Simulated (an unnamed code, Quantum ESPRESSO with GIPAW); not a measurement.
# Working through the 19F shielding tensor of KAsF6

A GIPAW calculation (PBEsol, plane-wave PAW, Quantum ESPRESSO with GIPAW in a patched development version; no macroscopic shape term) gives this shielding tensor, in ppm and Cartesian axes, for one F site of KAsF6 (atom 3; bound to AsK2; site symmetry m):

```
    189.53      -91.21      128.03
    -91.21       84.21      -73.92
    128.00      -73.90      141.52
```

The cell is the R-3m form of a database entry, atoms relaxed, static and at 0 K.

**Task.** Find the isotropic shielding, the principal values, span and skew, and the reduced anisotropy and asymmetry.

1. The isotropic value is a third of the trace: (189.53 + 84.21 + 141.52) / 3 = 138.4 ppm.

2. Line positions depend to first order on the symmetric part alone, (σ + σᵀ)/2, which here differs from the tensor by rounding at most. Less the isotropic value it is

```
     51.11      -91.21      128.01
    -91.21      -54.21      -73.91
    128.01      -73.91        3.10
```

3. For this traceless matrix D, let p = tr(D²)/6 = 10983 and q = det(D)/2 = 1150396. With φ = arccos(q / p^(3/2)) / 3 = 0.66°, the eigenvalues are 2√p cos(φ + 120°·m): 209.6, -102.7 and -106.9. So σ11 = 31.5, σ22 = 35.7 and σ33 = 348.0 ppm.

4. Span Ω = σ33 − σ11 = 316.5 ppm. Skew κ = 3(σ_iso − σ22)/Ω = 0.97.

5. In the Haeberlen order, zz is the value farthest from σ_iso (348.0), yy the nearest (35.7). The reduced anisotropy is σ_zz − σ_iso = 209.6 ppm and η = (σ_yy − σ_xx)/(σ_zz − σ_iso) = 0.02.

6. From the shielding alone, a static powder pattern of a rigid site is 316.5 ppm wide, with its peak 312.3 ppm from the most shielded edge; dipolar couplings among these abundant spins would blur it.

Measured cost of this study's runs, whether or not they are used above (PBEsol, KAsF6, 8 atoms, k-mesh 4×4×4, cutoff 55 Ry), all on 4 MPI ranks of Arm Neoverse V1, shared host:

| program | run | wall time |
| --- | --- | --- |
| Quantum ESPRESSO's pw.x | SCF | 28 s |
| Quantum ESPRESSO's gipaw.x | NMR shieldings | 4.9 min |

Each time is that of one step. Some steps read the files of earlier runs, which need not all be listed here.

[Banner, clock, file and message-heading lines were taken out of the pw.x and gipaw.x logs.]

[Logs are printed without paths, hosts, clocks, repeated set-up lines and the standing remarks that a program may print on its own settings, such as how far it seeks lower states.]

[Hosts, paths, dates, database ids (printed as entryN), source tags and the programs' standing remarks are cut or masked in the printed files.]

[This study's Quantum ESPRESSO runs used a patched development version (8.0dev).]
